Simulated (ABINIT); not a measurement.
# A GW chain in ABINIT: Li3OBr (Pm-3m), part 3 of 3

Aim: the G0W0 gap of Li3OBr (Pm-3m) on PBEsol with spin-orbit coupling, step by step.

ABINIT 10.8.3; PBEsol and many-body steps on it, plane waves. Known limits of the many-body steps: not at the basis limit; screening head approximate; coarse k mesh.

So far. Step 4 (Empty states on the mesh, 2×2×2 mesh, 90 bands): On this mesh the gap is 4.290 eV. Step 5 (Screening, 2×2×2 mesh, 82 bands, screening to 98 eV): Local fields lower ε∞ by 10 %. On a Γ-centred mesh this coarse the value itself is usually too large, while a short band sum pulls it down.

## (6) Self-energy, 2×2×2 mesh, 82 bands, screening to 98 eV

The self-energy is evaluated for the states that the input lists, and the levels follow from it, in one-shot runs by the linearised quasiparticle equation.

This step: G0W0 on PBEsol with spin-orbit coupling, plane waves, norm-conserving pseudopotentials.

The input, run.abi:

```
acell 3*1.0 Angstrom
rprim 
  3.948643000000 0.000000000000 0.000000000000
  0.000000000000 3.948643000000 0.000000000000
  0.000000000000 0.000000000000 3.948643000000
ntypat 3
znucl 3 35 8
natom 5
typat 1 1 1 2 3
xred 
  0.500000000000 0.000000000000 0.000000000000
  0.000000000000 0.000000000000 0.500000000000
  0.000000000000 0.500000000000 0.000000000000
  0.500000000000 0.500000000000 0.500000000000
  0.000000000000 0.000000000000 0.000000000000
pp_dirpath "pseudos"
pseudos "Li.upf, Br.upf, O.upf"
ecut 36
nspinor 2
ngkpt 2 2 2
nshiftk 1
shiftk 0 0 0
kptopt 1
chksymbreak 0
istwfk *1
occopt 1
irdwfk 1
optdriver 4
nband 82
gwcalctyp 0
ecutsigx 36
symsigma 0
nkptgw 2
kptgw 
  0.5000000000 0.5000000000 0.0000000000
  0.0000000000 0.0000000000 0.0000000000
bdgw 
  19 26
  19 28
ecuteps 3.6
irdscr 1
ppmodel 1
indata_prefix "in"
outdata_prefix "out"
tmpdata_prefix "tmp"
```

On the command line:

```bash
> OMP_NUM_THREADS=1 mpirun -n 4 abinit run.abi > log
```

Numbers of over 12 decimals in the logs are rounded to 6 here.

The program printed:

```text
.Version 10.8.3 of ABINIT. v10.8.2 released Aug 2026.

 Symmetries : space group Pm -3 m (#221); Bravais cP (primitive cubic)
[... echo of the input left out ...]
== DATASET  1 ==================================================================
-   mpi_nproc: 4, omp_nthreads: 1 (-1 if OMP is not activated)

--- !DatasetInfo
iteration_state: {dtset: 1, }
dimensions: {natom: 5, nkpt: 4, mband: 82, nsppol: 1, nspinor: 2, nspden: 1, mpw: 4337, }
cutoff_energies: {ecut:  36.0, pawecutdg:  -1.0, }
electrons: {nelect:   2.20000000E+01, charge:   0.00000000E+00, occopt:   1.00000000E+00, tsmear:   1.00000000E-02, }

 SIGMA: Calculation of the GW corrections

 Based on a program developped by R.W. Godby, V. Olevano, G. Onida, and L. Reining.
 Incorporated in ABINIT by V. Olevano, G.-M. Rignanese, and M. Torrent.
.Using double precision arithmetic ; gwpc =  8

[... cell and pseudopotentials left out ...]
--------------------------------------------------------------------------------

 ==== K-mesh for the wavefunctions ====
 Number of points in the irreducible wedge :     4
[... list of points left out ...]
 Together with 48 symmetry operations and time-reversal symmetry
 yields     8 points in the full Brillouin Zone.

 ==== Q-mesh for screening function ====
 Number of points in the irreducible wedge :     4
[... list of points left out ...]
 Together with 48 symmetry operations and time-reversal symmetry
 yields     8 points in the full Brillouin Zone.

 vcoul_init : cutoff-mode = AUXILIARY_FUNCTION
 q-points for optical limit:   1
     1)      0.000010    0.000020    0.000030
 setmesh: FFT mesh size selected  =    45x   45x   45
          total number of points  =        91125

 Number of electrons calculated from density =   22.0000; Expected =   22.0000
 average of density, n =  0.052952
 r_s =    1.6520
 omega_plasma =   22.1971 [eV]

 === KS Band Gaps ===
  >>>> For spin  1
   Minimum direct gap =   4.2904 [eV], located at k-point      :   0.5000  0.5000  0.0000
   Fundamental gap    =   4.2904 [eV], Top of valence bands at :   0.5000  0.5000  0.0000
                                       Bottom of conduction at :   0.5000  0.5000  0.0000
 SIGMA fundamental parameters:
 PLASMON POLE MODEL  1
 number of plane-waves for SigmaX                 4337
 number of plane-waves for SigmaC and W            147
 number of plane-waves for wavefunctions          4337
 number of bands                                    82
 number of independent spin polarizations            1
 number of spinorial components                      2
 number of k-points in IBZ                           4
 number of q-points in IBZ                           4
 number of symmetry operations                      48
 number of k-points in BZ                            8
 number of q-points in BZ                            8
 number of frequencies for dSigma/dE                 9
 frequency step for dSigma/dE [eV]                0.25
 number of omega for Sigma on real axis              0
 max omega for Sigma on real axis  [eV]           0.00
 zcut for avoiding poles [eV]                     0.10

 EPSILON^-1 parameters (SCR file):
 dimension of the eps^-1 matrix on file            147
 dimension of the eps^-1 matrix used               147
 number of plane-waves for wavefunctions          4337
 number of bands                                    82
 number of q-points in IBZ                           4
 number of frequencies                               2
 number of real frequencies                          1
 number of imag frequencies                          1

 matrix elements of self-energy operator (all in [eV])

 Perturbative Calculation

--- !SelfEnergy_ee
iteration_state: {dtset: 1, }
kpoint     : [   0.500,    0.500,    0.000, ]
spin       : 1
KS_gap     :    4.290
QP_gap     :    5.827
Delta_QP_KS:    1.537
data: !SigmaeeData |
     Band     E0 <VxcDFT>   SigX SigC(E0)      Z dSigC/dE  Sig(E)    E-E0       E
       19   2.049 -17.929 -22.870   4.496   0.772  -0.295 -18.273  -0.344   1.705
       20   2.049 -17.929 -22.870   4.496   0.772  -0.295 -18.273  -0.344   1.705
       21   2.095 -17.918 -22.821   4.465   0.773  -0.294 -18.257  -0.339   1.757
       22   2.095 -17.918 -22.821   4.467   0.773  -0.294 -18.255  -0.337   1.758
       23   6.386  -8.323  -3.568  -3.326   0.839  -0.191  -7.123   1.200   7.585
       24   6.386  -8.323  -3.568  -3.326   0.839  -0.192  -7.123   1.199   7.585
       25   8.003  -9.861  -5.063  -3.227   0.835  -0.198  -8.550   1.311   9.314
       26   8.003  -9.861  -5.063  -3.227   0.835  -0.198  -8.549   1.312   9.314

--- !SelfEnergy_ee
iteration_state: {dtset: 1, }
kpoint     : [   0.000,    0.000,    0.000, ]
spin       : 1
KS_gap     :    4.819
QP_gap     :    6.448
Delta_QP_KS:    1.628
data: !SigmaeeData |
     Band     E0 <VxcDFT>   SigX SigC(E0)      Z dSigC/dE  Sig(E)    E-E0       E
       19   1.727 -16.806 -21.502   4.183   0.779  -0.284 -17.206  -0.400   1.327
       20   1.727 -16.806 -21.506   4.187   0.779  -0.284 -17.206  -0.400   1.327
[...]
24   6.546 -10.003  -5.162  -3.366   0.833  -0.201  -8.775   1.229   7.775
       25   8.159  -8.489  -3.732  -3.326   0.837  -0.195  -7.292   1.197   9.356
       26   8.159  -8.489  -3.732  -3.326   0.837  -0.195  -7.292   1.197   9.356
       27   8.159  -8.489  -3.732  -3.326   0.837  -0.195  -7.292   1.197   9.356
       28   8.159  -8.489  -3.732  -3.326   0.837  -0.195  -7.292   1.197   9.356

== END DATASET(S) ==============================================================
================================================================================

 -outvars: echo values of variables after computation  --------
           etotal      0.0000000000E+00
            nband          82
             nkpt           4
          spgroup         221
 [... the other variables as echoed above ...]

 Calculation completed.
```

It took 11 s on 4 MPI ranks of AMD EPYC 9R14 (Zen 4), shared host; peak memory 0.98 GiB; 45 s of CPU time.

This step gave:

* G0W0 gap on the points computed: 5.827 eV
* starting gap on the mesh: 4.290 eV
* k of the valence top: 0.5, 0.5, 0
* k of the conduction bottom: 0.5, 0.5, 0
* Z at the valence top: 0.773
* Z at the conduction bottom: 0.839
* least direct G0W0 gap on the computed points: 5.827 eV

The gap on the mesh goes from 4.29 eV to 5.83 eV, a correction of +1.54 eV.

Limits: finite bands, cutoff and mesh; screening head approximate; coarse k mesh. v1 is the top filled band, c1 the lowest empty one. The levels before and after the correction (eV, zero at the valence-band top of each column):

|  | conduction bottom | valence top |
| --- | --- | --- |
| Kohn-Sham | 4.29 | 0.00 |
| G0W0 | 5.83 | 0.00 |

|  | level | energy (eV) |
| --- | --- | --- |
| Kohn-Sham | (0.5 0.5 0) v4-v3 | -0.046 |
| Kohn-Sham | (0.5 0.5 0) v2-v1 | 0.000 |
| Kohn-Sham | (0.5 0.5 0) c1-c2 | 4.290 |
| Kohn-Sham | (0.5 0.5 0) c3-c4 | 5.908 |
| G0W0 | (0.5 0.5 0) v4-v3 | -0.053 |
| G0W0 | (0.5 0.5 0) v2-v1 | -0.001 |
| G0W0 | (0.5 0.5 0) c1-c2 | 5.827 |
| G0W0 | (0.5 0.5 0) c3-c4 | 7.556 |

## (7) Where the time went

Times are wall times on 4 MPI ranks of AMD EPYC 9R14 (Zen 4), shared host, good to a factor of about two.

| step | time | share | memory (GiB) |
| --- | --- | --- | --- |
| ground state | 38 s | 27 % | 0.42 |
| bands along the symmetry lines | 44 s | 31 % | 0.46 |
| empty states on the mesh | 42 s | 30 % | 0.4 |
| screening | 6.5 s | 5 % | 0.78 |
| self-energy | 11 s | 8 % | 0.98 |

## (8) Summary of results

| Item | Value |
| --- | --- |
| PBEsol gap | 4.29 eV, direct |
| G0W0 gap on the mesh | 5.83 eV |
| GW settings | 2×2×2 mesh, 82 bands, screening to 98 eV, Godby-Needs plasmon pole |
| known limits | not at the basis limit; screening head approximate; coarse k mesh |

In words: G0W0 moves the gap on the mesh from 4.29 eV to 5.83 eV (+1.54 eV), with Z of 0.77 and 0.84 at the edges. Local fields lower the RPA ε∞ on this mesh from 5.24 to 4.70; a Γ-centred mesh this coarse tends to raise both, most where the direct gap is narrow, while a short band sum lowers them. Only 2 of the mesh's irreducible points were corrected, so a valley elsewhere could overtake. Bands and cutoff are finite, so the gap is not at the basis limit. The miss can reach some tenths of an eV and take either sign; the mesh is an error of its own. In the G0W0 run levels were corrected at 2 k points alone, so a gap called «on the mesh» is the least over those, and an edge elsewhere would be missed. The 2×2×2 mesh is coarse for this cell, which bears on the long-range parts of exchange and screening. The long-wavelength limit of the screening leaves out the non-local commutator, which shifts ε∞.

[Paths, hosts, dates, memory and timing lines, banners, echoed tables and standing remarks are left out of the program output.]

[Logs are printed without paths, hosts, clocks, repeated set-up lines and the standing remarks that a program may print on its own settings, such as how far it seeks lower states.]

[Runs of the session that timed out or met a known fault of the program may be left out.]

[Hosts, paths, dates, database ids (printed as entryN), source tags and the programs' standing remarks are cut or masked in the printed files.]

[G0W0 gaps are taken among the corrected bands and points alone; a level outside them can change the order at an edge.]

[Where the unnamed code stands beside ABINIT at settings called matched, ABINIT's density can come from a denser mesh and the files from another edition; pairs whose starting gaps differed by over 0.03 eV were left out, so agreement reads better than it is.]
